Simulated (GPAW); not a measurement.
CsNbN2 (Fd-3m), treated twice.

```xyz
8
Lattice="0.0000 4.4812 4.4812 4.4812 0.0000 4.4812 4.4812 4.4812 0.0000" Properties=species:S:1:pos:R:3 pbc="T T T"
Cs    2.2406    2.2406    2.2406
Cs    0.0000    0.0000    0.0000
Nb    6.7217    6.7217    6.7217
Nb    4.4812    4.4812    4.4812
N     5.6014    5.6014    5.6014
N     5.6014    3.3609    3.3609
N     3.3609    5.6014    3.3609
N     3.3609    3.3609    5.6014
```

The cell and positions are those that the Materials Project relaxed with its own functionals (PBE, PBE+U or r2SCAN), kept fixed. Spin-orbit coupling is left out unless a run names it.

The first (GPAW, G0W0 on LDA, PAW, 2×2×2 mesh, 189 bands, screening to 60 eV, Godby-Needs plasmon pole) moved the gap on the mesh from 1.56 eV to 2.79 eV.

Q: What gap does the second give (GPAW, one-shot HSE06 on LDA, PAW, 2×2×2 mesh, static)?

3.12 eV, that is +0.33 eV from the first. A hybrid holds a fixed share of exchange, and no screening is computed.

The 2×2×2 mesh is coarse for this cell, which bears on the long-range parts of exchange and screening.

Wall times in the study that this comes from, which may hold more runs than are used here (GPAW, CsNbN2, 8 atoms, cutoff 600 eV), all on 4 MPI ranks of Arm Neoverse V1, shared host:

| run | level | k-mesh | bands | screening cutoff | frequencies | wall time |
| --- | --- | --- | --- | --- | --- | --- |
| SCF | LDA | 6×6×6 | – | – | – | 2.4 min |
| states at fixed density | LDA | 2×2×2 | 418 | – | – | 2.6 min |
| G0W0 | LDA | 2×2×2 | 189 | 60 eV | plasmon pole | 31 s |
| hybrid levels | HSE06 on LDA | 2×2×2 | – | – | – | 4.2 s |

Each time is that of one step. Some steps read the files of earlier runs, which need not all be listed here.

[Paths, hosts, dates, memory and timing lines, banners, echoed tables and standing remarks are left out of the program output.]

[Logs are printed without paths, hosts, clocks, repeated set-up lines and the standing remarks that a program may print on its own settings, such as how far it seeks lower states.]

[Runs of the session that timed out or met a known fault of the program may be left out.]

[Hosts, paths, dates, database ids (printed as entryN), source tags and the programs' standing remarks are cut or masked in the printed files.]
